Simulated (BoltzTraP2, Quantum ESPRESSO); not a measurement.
# Band extrema and thermoelectric coefficients of MgS, part 4 of 6

Aim: where do the bands of MgS have their extrema, how heavy are electrons and holes, and what Seebeck coefficient follows?

Quantum ESPRESSO 7.5; DFT PBEsol, scalar-relativistic, plane waves, GBRV ultrasoft pseudopotentials.

So far, gap on the ground-state mesh (eV): step 2 (a first look on a coarse mesh) 3.28; step 3 (relaxing cell and atoms, occupations fixed, SCF threshold …) 3.33. The relaxed cell has a = 5.648 Å (conventional setting).

### Step 6. Bands along a path

Eigenvalues along a path through the zone show the dispersion between the points of the mesh.

A path through the symmetry points, for the eye.

bands.in

```
&control
  verbosity = 'high'
   calculation = 'bands'
   prefix = 'x'
   outdir = './tmp'
   pseudo_dir = './pseudo'
/
&system
  nbnd = 16
   ibrav = 0
   nat = 2
   ntyp = 2
   ecutwfc = 45.0
   ecutrho = 270.0
   occupations = 'fixed'
/
&electrons
  diago_full_acc = .true.
  diago_thr_init = 1.0d-9
   conv_thr = 1.0d-12
   mixing_beta = 0.7
   electron_maxstep = 100
/
ATOMIC_SPECIES
 Mg     24.3050  Mg.upf
 S      32.0600  S.upf
CELL_PARAMETERS angstrom
     0.000000000    2.824188178    2.824188178
     2.824188178    0.000000000    2.824188178
     2.824188178    2.824188178    0.000000000
ATOMIC_POSITIONS crystal
 Mg     0.000000000   0.000000000   0.000000000
 S      0.750000000   0.750000000   0.750000000
K_POINTS crystal
 50
   0.000000000  0.000000000  0.000000000 1
  -0.062500000 -0.062500000  0.000000000 1
  -0.125000000 -0.125000000  0.000000000 1
  -0.187500000 -0.187500000  0.000000000 1
  -0.250000000 -0.250000000  0.000000000 1
  -0.312500000 -0.312500000  0.000000000 1
  -0.375000000 -0.375000000  0.000000000 1
  -0.437500000 -0.437500000  0.000000000 1
      [... 42 more points cut here ...]
```

On the command line:

```bash
OMP_NUM_THREADS=1 mpirun -n 4 pw.x -nk 4 -in bands.in > bands.out
```

Output:

```text
[banner, memory and clock lines left out]
Program PWSCF v.7.5

     Atomic positions and unit cell read from directory:
     ./tmp/x.save/

     Message from routine setup:
     using ibrav=0 with symmetry is DISCOURAGED, use correct ibrav instead

     G-vector sticks info

     bravais-lattice index     =            0
     lattice parameter (alat)  =       7.5476  a.u.
     unit-cell volume          =     304.0237 (a.u.)^3
     number of atoms/cell      =            2
     number of atomic types    =            2
     number of electrons       =        16.00
     number of Kohn-Sham states=           16
     kinetic-energy cutoff     =      45.0000  Ry
     charge density cutoff     =     270.0000  Ry
     Exchange-correlation= SLA  PW   PSX  PSC
                           (   1   4  10   8   0   0   0)

     celldm(1)=   7.547576  celldm(2)=   0.000000  celldm(3)=   0.000000
     celldm(4)=   0.000000  celldm(5)=   0.000000  celldm(6)=   0.000000

     crystal axes: (cart. coord. in units of alat)
               a(1) = (   0.000000   0.707107   0.707107 )
               a(2) = (   0.707107   0.000000   0.707107 )
               a(3) = (   0.707107   0.707107   0.000000 )

     reciprocal axes: (cart. coord. in units 2 pi/alat)
               b(1) = ( -0.707107  0.707107  0.707107 )
               b(2) = (  0.707107 -0.707107  0.707107 )
               b(3) = (  0.707107  0.707107 -0.707107 )

     PseudoPot. # 1 for Mg read from file:
     ./pseudo/Mg.upf
     Pseudo is Ultrasoft, Zval = 10.0
     Using radial grid of  821 points,  7 beta functions with:
                l(1) =   0
                l(2) =   0
                l(3) =   0
                l(4) =   1
                l(5) =   1
                l(6) =   2
                l(7) =   2
     Q(r) pseudized with  8 coefficients,  rinner =    1.200   1.200   1.200
                                                       1.200   1.200

     PseudoPot. # 2 for S  read from file:
     ./pseudo/S.upf
     Pseudo is Ultrasoft + core correction, Zval =  6.0
     Using radial grid of  907 points,  6 beta functions with:
                l(1) =   0
                l(2) =   0
                l(3) =   1
                l(4) =   1
                l(5) =   2
                l(6) =   2
     Q(r) pseudized with  8 coefficients,  rinner =    1.300   1.300   1.300
                                                       1.300   1.300

     atomic species   valence    mass     pseudopotential
     Mg               10.00    24.30500     Mg( 1.00)
     S                 6.00    32.06000     S ( 1.00)

     24 Sym. Ops. (no inversion) found

   Cartesian axes

     site n.     atom                  positions (alat units)
         1        Mg     tau(   1) = (   0.0000000   0.0000000   0.0000000  )
         2        S      tau(   2) = (   1.0606602   1.0606602   1.0606602  )

   Crystallographic axes

     site n.     atom                  positions (cryst. coord.)
         1        Mg     tau(   1) = (  0.0000000  0.0000000  0.0000000  )
         2        S      tau(   2) = (  0.7500000  0.7500000  0.7500000  )

     number of k points=    50
                       cart. coord. in units 2pi/alat
        k(    1) = (   0.0000000   0.0000000   0.0000000), wk =   0.0400000
        k(    2) = (   0.0000000   0.0000000  -0.0883883), wk =   0.0400000
        k(    3) = (   0.0000000   0.0000000  -0.1767767), wk =   0.0400000
        k(    4) = (  -0.0000000   0.0000000  -0.2651650), wk =   0.0400000
        k(    5) = (   0.0000000   0.0000000  -0.3535534), wk =   0.0400000
        k(    6) = (   0.0000000  -0.0000000  -0.4419417), wk =   0.0400000
        [...]

                       cryst. coord.
        k(    1) = (   0.0000000   0.0000000   0.0000000), wk =   0.0400000
        k(    2) = (  -0.0625000  -0.0625000   0.0000000), wk =   0.0400000
        k(    3) = (  -0.1250000  -0.1250000   0.0000000), wk =   0.0400000
        k(    4) = (  -0.1875000  -0.1875000   0.0000000), wk =   0.0400000
        k(    5) = (  -0.2500000  -0.2500000   0.0000000), wk =   0.0400000
        k(    6) = (  -0.3125000  -0.3125000   0.0000000), wk =   0.0400000
        [...]

     Dense  grid:    22899 G-vectors     FFT dimensions: (  40,  40,  40)

     Smooth grid:    12339 G-vectors     FFT dimensions: (  36,  36,  36)

     Dynamical RAM for                 wfc:       0.38 MB

     Dynamical RAM for     wfc (w. buffer):       0.38 MB

     Dynamical RAM for           str. fact:       0.70 MB

     Dynamical RAM for           local pot:       0.00 MB

     Dynamical RAM for          nlocal pot:       0.88 MB

     Dynamical RAM for                qrad:       3.52 MB

     Dynamical RAM for          rho,v,vnew:       2.51 MB

     Dynamical RAM for           G-vectors:       1.40 MB

     Dynamical RAM for          h,s,v(r/c):       0.05 MB

     Dynamical RAM for          <psi|beta>:       0.01 MB

     Dynamical RAM for                 psi:       0.76 MB

     Dynamical RAM for                hpsi:       0.76 MB

     Dynamical RAM for                spsi:       0.76 MB

     Dynamical RAM for      wfcinit/wfcrot:       0.76 MB

     Dynamical RAM for           addusdens:      18.25 MB

     The potential is recalculated from file :
     ./tmp/x.save/charge-density

     Starting wfcs are    9 randomized atomic wfcs +    7 random wfcs

     Band Structure Calculation
     Davidson diagonalization with overlap

     Computing kpt #:     1  of    13 on this pool

     Computing kpt #:     2  of    13 on this pool

     Computing kpt #:     3  of    13 on this pool

     Computing kpt #:     4  of    13 on this pool

     Computing kpt #:     5  of    13 on this pool

     Computing kpt #:     6  of    13 on this pool

     Computing kpt #:     7  of    13 on this pool

     Computing kpt #:     8  of    13 on this pool

     Computing kpt #:     9  of    13 on this pool

     Computing kpt #:    10  of    13 on this pool

     Computing kpt #:    11  of    13 on this pool

     Computing kpt #:    12  of    13 on this pool

     Computing kpt #:    13  of    13 on this pool

     ethr =  1.00E-09,  avg # of iterations = 36.6

     End of band structure calculation

          k = 0.0000 0.0000 0.0000 (  1471 PWs)   bands (ev):

   -70.4134 -37.3775 -37.3775 -37.3775  -8.2874   3.0042   3.0042   3.0042
     6.3328  10.8659  10.8659  10.8659  13.7262  13.7262  16.6210  16.8041

          k = 0.0000 0.0000-0.0884 (  1507 PWs)   bands (ev):

   -70.4134 -37.3777 -37.3776 -37.3776  -8.2565   2.7896   2.9547   2.9547
     6.6056  10.7100  10.9759  10.9759  13.2444  13.7918  16.7392  16.9181

          k = 0.0000 0.0000-0.1768 (  1523 PWs)   bands (ev):

   -70.4134 -37.3780 -37.3777 -37.3777  -8.1670   2.3008   2.8192   2.8192
     7.2358  10.3210  11.2920  11.2920  12.2893  13.9879  17.2524  17.2524

          k =-0.0000 0.0000-0.2652 (  1531 PWs)   bands (ev):

   -70.4134 -37.3784 -37.3779 -37.3779  -8.0281   1.7428   2.6298   2.6298
     7.8672   9.8519  11.4737  11.7808  11.7808  14.3115  17.7724  17.7724

     [... levels at further points cut ...]
          k = 0.0000 0.0000-0.7071 (  1572 PWs)   bands (ev):

   -70.4133 -37.3804 -37.3787 -37.3787  -7.3520   0.1347   1.9511   1.9511
     6.7087   8.5465  14.0948  15.2296  15.2296  16.7285  16.7285  16.8151

     XML data file, pseudopotentials, collected wavefunctions
```

Run time: 4.7 s. Hardware: 4 MPI ranks of Arm Neoverse V2, shared host; peak memory 0.08 GiB.

The electronic bands at the labelled points (eV, zero at the Fermi or highest occupied level of the dense run; v1 is the highest filled band, c1 the lowest empty one):

| point | v3 | v2 | v1 | c1 | c2 | c3 | c4 |
| --- | --- | --- | --- | --- | --- | --- | --- |
| Γ | 0.00 | 0.00 | 0.00 | 3.33 | 7.86 | 7.86 | 7.86 |
| halfway | -1.79 | -0.58 | -0.58 | 5.03 | 6.43 | 8.30 | 9.40 |
| X | -2.87 | -1.05 | -1.05 | 3.71 | 5.54 | 11.09 | 12.22 |
| halfway | -2.78 | -1.37 | -0.99 | 4.03 | 5.93 | 10.52 | 11.28 |
| U | -2.53 | -1.93 | -0.83 | 4.68 | 6.89 | 9.50 | 10.07 |
| jump to K | -2.53 | -1.93 | -0.83 | 4.68 | 6.89 | 9.50 | 10.07 |
| halfway | -2.07 | -0.88 | -0.16 | 5.74 | 7.17 | 7.64 | 8.48 |
| Γ | 0.00 | 0.00 | 0.00 | 3.33 | 7.86 | 7.86 | 7.86 |
| halfway | -1.90 | -0.18 | -0.18 | 4.87 | 7.70 | 8.07 | 8.07 |
| L | -3.20 | -0.33 | -0.33 | 5.01 | 7.53 | 7.53 | 8.46 |
| halfway | -2.84 | -1.33 | -0.66 | 5.93 | 6.39 | 8.67 | 8.75 |
| W | -2.33 | -1.89 | -1.36 | 5.38 | 7.90 | 8.05 | 8.44 |
| halfway | -2.69 | -1.39 | -1.22 | 4.40 | 6.26 | 9.96 | 10.09 |
| X | -2.87 | -1.05 | -1.05 | 3.71 | 5.54 | 11.09 | 12.22 |

The electronic bands as a text plot (rows in eV, shown from -3.2 to 7.9 only):

```
    7.6 |++                   +++  ++++++++++  ++++++    + +
    7.2 |  ++              +++  +++               ++    +   +
    6.7 |    +           ++   ++                    +  +
    6.2 |     ++++      +     ++                     ++      +
    5.8 |         +++ ++    ++  +                    +++      +++
    5.3 |            +     +                      +++   ++++
    4.9 |    +++++        +      ++         ++++++          +
    4.4 |  ++           ++         ++      +                 +
    3.9 |         +++ ++                 ++                   +++
    3.5 |++          +               ++++
    3.0 |
    2.6 |
    2.1 |
    1.6 |
    1.2 |
    0.7 |
    0.3 |
   -0.2 |*****                ***********************
   -0.7 |  ** ****       *****  ***      **         ****
   -1.1 |    *    *******     **   **      *         ** ** ******
   -1.6 |     **       ***  **   **                    *  * **
   -2.0 |       **        **    *           *           ****
   -2.5 |         *     ********             **        *******
   -3.0 |          *****                       ********       ***
         Γ           X  U|K            Γ         L        W     X
```

The path shows a direct gap of 3.33 eV (valence top at Γ, conduction bottom at Γ).

(Part 4 of 6 ends here.)

[Launcher and loader lines and one remark on files are left out of these logs.]

[Logs are printed without paths, hosts, clocks, repeated set-up lines and the standing remarks that a program may print on its own settings, such as how far it seeks lower states.]

[Hosts, paths, dates, database ids (printed as entryN), source tags and the programs' standing remarks are cut or masked in the printed files.]
